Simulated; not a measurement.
# Mo_Na in Na2MoO4 (Fd-3m), charge +1, part 2 of 2

Aim: the structure, spin and electronic states of Mo_Na in Na2MoO4 (Fd-3m) with charge +1. The model is a cell of 56 host atoms with 1 Na taken out and 1 Mo put in.

Plane-wave PAW DFT, PBEsol; relaxation and single points of a defect supercell at fixed charge in a uniform background.

So far: The structure; Relaxation, PBEsol.

### Step 3. Single point on the relaxed structure

Level of this step: plane-wave PAW DFT, PBEsol; single point of a charged defect supercell on the structure relaxed with PBEsol.

Defect states can disperse in a cell of this size, so the energy is taken again at a 2×2×2 shifted mesh, on the relaxed structure. This run also reports how far each state near the gap is spread, and the spin density at the nuclei.

The sampling is now a 2×2×2 shifted mesh.

qp1_M2.point/input.yaml reads:

```yaml
crystal:
  checkpoint: "../qp1_M2.relax.run"
  host: checkpoint
total_charge: 1
basis:
  ecutwfc: 420
  xc_grid: 2
hamiltonian:
  xc: pbesol
kpoints:
  mp_grid: { grid: [2, 2, 2], shift: [0.5, 0.5, 0.5] }
magnetization:
  spin_polarized: true
  initial_magnetization: 2
  spin_locking: { lock_magnetization: hard }
scf:
  occupations: { method: fermi_dirac, width: 0.01 }
  max_iter: 80
output:
  forces: true
  eigenvalues: true
  charged_corrections:
    epsilon: 2.94
    static_epsilon: 6.43
    defect_position: [0.375, 0.625, 0.875]
  eigenstates: { localisation: true }
  populations: true
  efg: {}
  band_densities: [{ bands: [v1, v1] }, { bands: [c1, c1] }]
  write_density: true
  write_potential: true
  volumetric_format: npy
checkpoint:
  read: "../qp1_M2.relax.run"
  write: "../qp1_M2.point.run"
  compress: false
  write_wavefunctions: false
  write_every: 100000
```

Command:

```sh
dft run input.yaml --threads 4 --pin off --max-ram 7536MiB --backend cpu --events-out ev --progress --plain --runs-dir out
```

Numbers of over 12 decimals in the logs are rounded to 6 here.

What it wrote:

```text
[...]
crystal.checkpoint: the structure is that of <dir>, a `relax` run, at its step 9: its result, under pbesol at a charge of 1 e; 56 atoms read, 0 with a starting moment; crystal.structure_sha256 for this input is
Mo: output.efg is read without spin–orbit coupling, which moves field gradients at and beside such atoms by some per cent and up to a factor of two; PAW files take it under magnetization.noncollinear and magnetization.spin_orbit
[...]
Crystal: 56 atoms, lattice volume = 750.032 Å³
Basis set: ecut = 420 eV, 14771 PW (Γ), exchange–correlation on 128×128×128 points (8 copies of the dense FFT grid, shifted against one another)
Bands: 283, of which v1, the nominal top of the filled ones, is band 226 counted from 1 (225 counted from 0)
Symmetry: 1 space group operations
[...]
k-points: 4 of 8 (time reversal used)
[...]
Starting moments: Σ|m| = 2 μB on 56 of 56 sites; this step starts from the density that it was given
[...]
SCF iter  10: F=-84200.742938 eV  HF=-84200.742938 eV  |F-HF|=2.48e-8  |Δ(HF+E_count)|=   1.85e-8  Δρ=1.11e-6 (↑9.84e-7 ↓1.11e-6)  dr2=3.15e-8  dr2_m=1.06e-9  M=2.000 μB ∫|m|=2.254 μB  ethr=8.86e-12  ⟨swp⟩=7.0  Hψ=11341  notcnv=0
SCF 1 converged in 10 iterations: F = -84200.742938 eV  dr2 = 3.15e-8
[...]
SCF converged after 10 iterations
Stability checked in part: among states of this total moment the steps that led to this state did not find it unstable. No probe was made; neither looks for a lower state of another moment (fixed_total_moment; see scf.lower_state_search)
Magnetization: 2.0000 μB (227.0000 up, 225.0000 down)
Absolute magnetization: 2.2672 μB (∫|ρ↑−ρ↓|, with the PAW one-centre terms)
[...]
Per-site moments (μB) at R_I (Å): [(0.000261608, 0.979368), (6.509680967281648e-6, 0.969647), (0.000261438, 0.979691), [... 53 left out ...]
Free energy (F): -84200.742938 eV
[...]
Internal energy: -84200.742893 eV  (E = F + TS)
E sigma→0 (E₀):  -84200.742916 eV
Entropy (-TS):   -0.000044 eV (-0.001 meV/atom)
Fermi energy:    8.275159 (↑ 8.205431, ↓ 8.275159) eV
[...]
--- Forces (eV/Å), atoms counted from 1 ---
  atom   1  Na    -0.00269107     0.00079493     0.00215645
  atom   2  Na     0.00235750     0.00423069     0.00294275
  [... 3 atoms left out ...]
  atom   6  Na    -0.00088362     0.00106173    -0.00263454
  atom   7  Na     0.00284562     0.00164613     0.00247982
  [... 2 atoms left out ...]
  atom  10  Na    -0.00103673    -0.00011967     0.00061808
  [... 3 atoms left out ...]
  atom  14  Mo    -0.00390225    -0.00389446    -0.00473147
  [... 10 atoms left out ...]
  atom  25  O      0.01260526     0.03010426     0.00970893
  [... 4 atoms left out ...]
  atom  30  O      0.01358446    -0.01304392    -0.00878398
  [... 3 atoms left out ...]
  atom  34  O     -0.00303731    -0.01404596     0.01905674
  [... 9 atoms left out ...]
  atom  44  O      0.00699281     0.01571106    -0.02123828
  [... 5 atoms left out ...]
  atom  50  O     -0.01102218    -0.03142038    -0.01041610
  [... 3 atoms left out ...]
  atom  54  O     -0.01924917     0.01700898     0.01249695
  [... 2 atoms left out ...]
  max |Σ_I F_I| component: 2.53e-5 eV/Å
--- PAW observables at the nuclei: V_zz in 10²¹ V/m², potentials from the cell's mean, atoms counted from 1 ---
  [... 10 lines on atoms farther from the defect left out ...]
  atom   6  Na V_zz =    +0.641210   η = 0.8700   by run symmetry: allowed
            electrostatic potential = -979.096301 V   contact ρ = 5875.921642 e/Å³   contact ρ_s (e/Å³): all electrons -0.009782, valence -0.009605
  atom   7  Na V_zz =    +0.641459   η = 0.8682   by run symmetry: allowed
[...]
atom  10  Na V_zz =    +0.641033   η = 0.8752   by run symmetry: allowed
[...]
atom  14  Mo V_zz =    +5.323222   η = 0.6200   by run symmetry: allowed
[...]
atom  25  O  V_zz =    +4.244563   η = 0.1257   by run symmetry: allowed
[...]
atom  30  O  V_zz =    +4.220791   η = 0.1544   by run symmetry: allowed
[...]
atom  34  O  V_zz =    +4.223285   η = 0.1568   by run symmetry: allowed
[...]
atom  44  O  V_zz =    +4.223258   η = 0.1563   by run symmetry: allowed
[...]
atom  50  O  V_zz =    +4.242011   η = 0.1250   by run symmetry: allowed
[...]
atom  54  O  V_zz =    +4.221485   η = 0.1549   by run symmetry: allowed
[...]
--- Charged-cell corrections in eV (Makov–Payne, q = +1.000 e, ε = 2.940 of the electrons, 6.430 with the ions) ---
[...]
E_corr1          = +0.764750  (monopole, q²α_M/2εL)
  F Makov-Payne    = n/a  (the rows are of the electrons' constant alone; dft place-levels tells what screens the charge)
[...]
--- Band table (eV; the first three rows and the last of 8) ---
[...]
[... further k-points left out ...]
--- Löwdin populations: 56 sites ---
  site symbol       q [e]    m [muB]
     0     Na      8.2561     0.0000
     1     Na      8.2489     0.0004
  [... 3 atoms left out ...]
     5     Na      8.2492     0.0001
     6     Na      8.2492     0.0001
  [... 2 atoms left out ...]
     9     Na      8.2492     0.0001
  [... 3 atoms left out ...]
    13     Mo     13.0524     1.6034
  [... 10 atoms left out ...]
    24      O      6.6591    -0.0038
  [... 4 atoms left out ...]
    29      O      6.6668    -0.0018
  [... 3 atoms left out ...]
    33      O      6.6672    -0.0017
  [... 9 atoms left out ...]
    43      O      6.6672    -0.0017
  [... 5 atoms left out ...]
    49      O      6.6590    -0.0038
  [... 3 atoms left out ...]
    53      O      6.6669    -0.0017
  [... 2 atoms left out ...]
  spilling = 0.004600 (of n_electrons = 452.000000)
--- Band densities, each state counted as filled ---
  window                                       electrons  max residual (eV)  cut levels
  bands: [v1, v1]                    1.000000 + 1.000000             2.4e-5           2
  bands: [c1, c1]                    1.000000 + 1.000000             1.9e-4           1
```

It took 2.2 min on 4 threads of Arm Neoverse V2, shared host; peak memory 4.2 GiB.

The column dr2 measures how far the density is from self-consistency, as an energy; F and HF (Harris–Foulkes) agree once it is small.

Under PBEsol at a 2×2×2 shifted mesh the largest force component on this structure is 0.04 eV/Å.

States next to the filling edge at the first k-point, on the run's own zero (eigenstates.tsv). The participation number counts the atoms that a state is spread over, of 56; bands count from 0.

```tsv
spin	band	energy (eV)	occupation	participation	largest share on	share
down	219	4.394	1.00	13.8	O27	0.11
down	220	4.435	1.00	23.3	O41	0.07
down	221	4.445	1.00	21.0	O31	0.09
down	222	4.463	1.00	23.1	O40	0.07
down	223	4.471	1.00	20.4	O27	0.09
down	224	8.190	1.00	4.5	Mo14	0.46
down	225	8.367	0.00	7.9	Mo14	0.30
down	226	8.384	0.00	7.9	Mo14	0.31
down	227	8.832	0.00	14.2	Mo24	0.12
down	228	8.862	0.00	15.5	Mo19	0.14
down	229	8.899	0.00	14.7	Mo20	0.12
up	221	4.439	1.00	18.5	O31	0.09
up	222	4.454	1.00	21.7	O40	0.08
up	223	4.460	1.00	20.3	O27	0.09
up	224	7.449	1.00	3.1	Mo14	0.56
up	225	7.449	1.00	3.1	Mo14	0.55
up	226	7.683	1.00	3.1	Mo14	0.56
up	227	8.730	0.00	12.9	Mo24	0.12
up	228	8.756	0.00	15.1	Mo19	0.13
up	229	8.852	0.00	13.5	Mo20	0.13
up	230	8.862	0.00	14.8	Mo19	0.14
up	231	8.972	0.00	21.2	Mo19	0.09
```

Under PBEsol at the first k-point of a 2×2×2 shifted mesh, the highest filled state is spin down, spread over 4 of 56 atoms, and the lowest empty one, 0.18 eV above it, is spin down, spread over 8 of 56 atoms.

Löwdin populations of the atoms near the centre, and their excess over far atoms of the same element, which can also hold differences between inequivalent host sites (the log counts sites from 0):

```tsv
atom	distance from the centre (Å)	electrons	excess
Mo14	0.01	13.052	0.650
O44	2.10	6.667	-0.018
O30	2.10	6.667	-0.018
O54	2.10	6.667	-0.018
O34	2.11	6.667	-0.018
O50	2.11	6.659	-0.026
O25	2.12	6.659	-0.026
Na7	3.23	8.249	-0.004
```

The largest moments in the atoms' spheres: Mo14 0.97, Mo24 0.02, Mo18 0.02, Mo22 0.02, Mo20 0.02, O26 0.01 μB.

Contact couplings A = (2/3) μ0 ge μB gN μN ρs / (2S h), for each element's most abundant magnetic isotope:

```tsv
atom	isotope	distance from the centre (Å)	contact spin density (e/Å³)	A (MHz)
Mo14	95Mo	0.01	-2.91	63.2
O25	17O	2.12	-0.0632	2.8
O50	17O	2.11	-0.0631	2.8
O30	17O	2.10	-0.0466	2.1
O54	17O	2.10	-0.0464	2.1
O34	17O	2.11	-0.0460	2.1
O44	17O	2.10	-0.0460	2.1
Na12	23Na	5.58	0.0131	1.1
Na11	23Na	5.58	0.0130	1.1
Na5	23Na	5.58	0.0130	1.1
```

Spin density in the ac plane at fractional y = 0.625, through the centre, with atoms of Na and Mo and O within 0.45 Å of it.

Ten even steps from '_' (-0.03 e/Å³) to '@' (0.41 e/Å³), each cell a mean:
```
____________..::--..--==::________________________
____________..==@@**@@%%::________________________
______________::##%%%%--..________________________
____________..==@@%%@@++..________________________
____________..==##--++++..________________________
____________..::::........________________________
__________________________________________________
__________________________________________________
__________________..______________________________
__________________________________________________
__________________________________________________
__________________________________________________
__________________________________________________
__________________________________________________
__________________________________________________
__________________________________________________
__________________________________________________
__________________________________________________
__________________________________________________
__________________________________________________
__________________________________________________
__________________________________________________
__________________________________________________
______________....__......________________________
```
Columns run along a (9.1 Å), rows up along c (9.1 Å). Atoms in or near the plane, at fractional coordinates: Na at (0.12, 0.62), Na at (0.63, 0.13), Mo at (0.37, 0.88), Na at (0.87, 0.38), O at (0.39, 0.64), O at (0.90, 0.11), O at (0.14, 0.89), O at (0.61, 0.40), O at (0.14, 0.35), O at (0.60, 0.86), O at (0.36, 0.11), O at (0.85, 0.64).

Valence density in the ac plane at fractional y = 0.625, through the centre, with atoms of Na and Mo and O within 0.45 Å of it. It is the smooth field of the valence electrons, not physical close to the nuclei.

Ten steps, logarithmic in the rise over the least value, from '_' (0 e/Å³) to '@' (16 e/Å³), each cell a mean:
```
::::--====::..::======::....::::..__________......
..--++##**==::==**####++::--==++==::______________
..--**####++--++##%%##**--==####**--..____________
__::++****==::++######++--==####**==..____________
__..::----::..--++**++==::--++++++--::....________
______....__....::----::....::--::::::::::::..____
____..::..____..--====--..____......::--==++==::__
__::**##++..__::++####++::________..::==**##**==..
..++@@@@%%::..::++####++::..________..==##%%##==..
__==%%@@##::__::==****==::..________..--++**++--..
__..==++--______::----::::....________..::--::..__
______..__________......::::::::..________..______
____........__________..::--==++==::______..::..__
__..--====--..__________::==**##**--..__--####++..
..::++####++::__________::==##%%**==....**@@@@##::
..--**####++::..________..--++**++::....++%%@@**..
__::==****==::..__________..::--::..____::==++::__
__..::------::....____________..____________..____
______......::::::::..______..::::..______..::....
..________..::--==++--::__..++####==____::==++==::
..__________::==####**--....##@@@@**....--**####==
::..________::++####**--....**%%%%++....--**%%##++
::..________..--++**++::..__::====..____::++**++==
::::..........::------..______..________..::----::
```
Columns run along a (9.1 Å), rows up along c (9.1 Å). Atoms in or near the plane, at fractional coordinates: Na at (0.12, 0.62), Na at (0.63, 0.13), Mo at (0.37, 0.88), Na at (0.87, 0.38), O at (0.39, 0.64), O at (0.90, 0.11), O at (0.14, 0.89), O at (0.61, 0.40), O at (0.14, 0.35), O at (0.60, 0.86), O at (0.36, 0.11), O at (0.85, 0.64).

Electrostatic potential energy in the ac plane at fractional y = 0.625, through the centre, with atoms of Na and Mo and O within 0.45 Å of it. With pseudopotentials it is smooth inside the atoms' cores, unlike the true potential.

Values in eV, 13 rows by 16 columns, each cell a mean:
```
  2  -3 -14   1   0 -27 -32  -8   7   2   5  10  11  10   8   4
  8 -12 -37 -12 -13 -49 -51 -29  -3 -35 -26   6   8   9   9   8
 11   8   3   7   1 -24 -30  -7   6 -10  -7   2   3   7  10  11
  9   3   2   7   8   1 -10   5  10  10   7   2   1  -7   0  10
  4 -34 -41  -2   8 -16 -39  -9   9   9   8   8  -2 -38 -27   8
  5 -16 -21   3  10   5  -5   1   3   7  10  11   9  -3   1   9
  8   8   8  10  11  10   7   2   1   0   6  11  10   7   5   8
  9   0 -17   1  10  10   8   7  -1 -36 -26   7   5 -24 -35  -1
  9 -12 -39 -12   7   8   9  10   8 -12  -6   9   5 -23 -33   0
 11   9   2   1   1   5   9  11  10   8   7   8   8   6   6   9
 11  10   8   4   3  -5  -1  10   7 -15 -25   0   9   5  -6   6
  7   8   9   9   2 -34 -30   6   5 -29 -42  -4   9 -12 -41 -15
  1   5   9  10   8  -5  -4   8   8   4   2   7  10   6  -6   0
```
Columns run along a (9.1 Å; values clipped at the 3rd and 97th percentile), rows up along c (9.1 Å). Atoms in or near the plane, at fractional coordinates: Na at (0.12, 0.62), Na at (0.63, 0.13), Mo at (0.37, 0.88), Na at (0.87, 0.38), O at (0.39, 0.64), O at (0.90, 0.11), O at (0.14, 0.89), O at (0.61, 0.40), O at (0.14, 0.35), O at (0.60, 0.86), O at (0.36, 0.11), O at (0.85, 0.64).

### Step 4. Outcome

- charge: +1
- total moment: 2.00 μB, locked in the input
- energy gained in the first finished relaxation of this state as set up: 3.20 eV, from the randomly displaced start
- largest displacement from the ideal sites: 0.29 Å
- neighbours of Mo14: O 2.10, O 2.10, O 2.10, O 2.10, O 2.12, O 2.12 Å
- move of Mo14 off its site: 0.00 Å
- highest filled state at the first k-point: spin down, spread over 4 of 56 atoms
- lowest empty state at the first k-point: 0.18 eV above it, spin down, spread over 8 of 56 atoms
- largest contact hyperfine coupling: 63 MHz (95Mo, Mo14)

In words: At charge +1 the cell relaxes by 3.20 eV from its start (a figure that depends in part on that start) in its first finished relaxation; after the last one (PBEsol) atoms stand up to 0.29 Å from the ideal sites; at the first k-point the highest filled state is spread over 4 of 56 atoms and the lowest empty one lies 0.18 eV above it. The energy fell by 3.200 eV from the randomly displaced start; against the sites as typed, O30 ends farthest off, by 0.29 Å, once the mean shift is taken out. Limits: PBEsol makes the gap too small and tends to spread out bound carriers.

[Logs are printed without paths, hosts, clocks, repeated set-up lines and the standing remarks that a program may print on its own settings, such as how far it seeks lower states.]

[Hosts, paths, dates, database ids (printed as entryN), source tags and the programs' standing remarks are cut or masked in the printed files.]

[A defect's name tells the site on which it was built; relaxed atoms can leave that site.]

[For some hosts the program warned that the k-mesh of the response run may be too coarse for force constants and the static dielectric constant; such warnings are not shown here.]
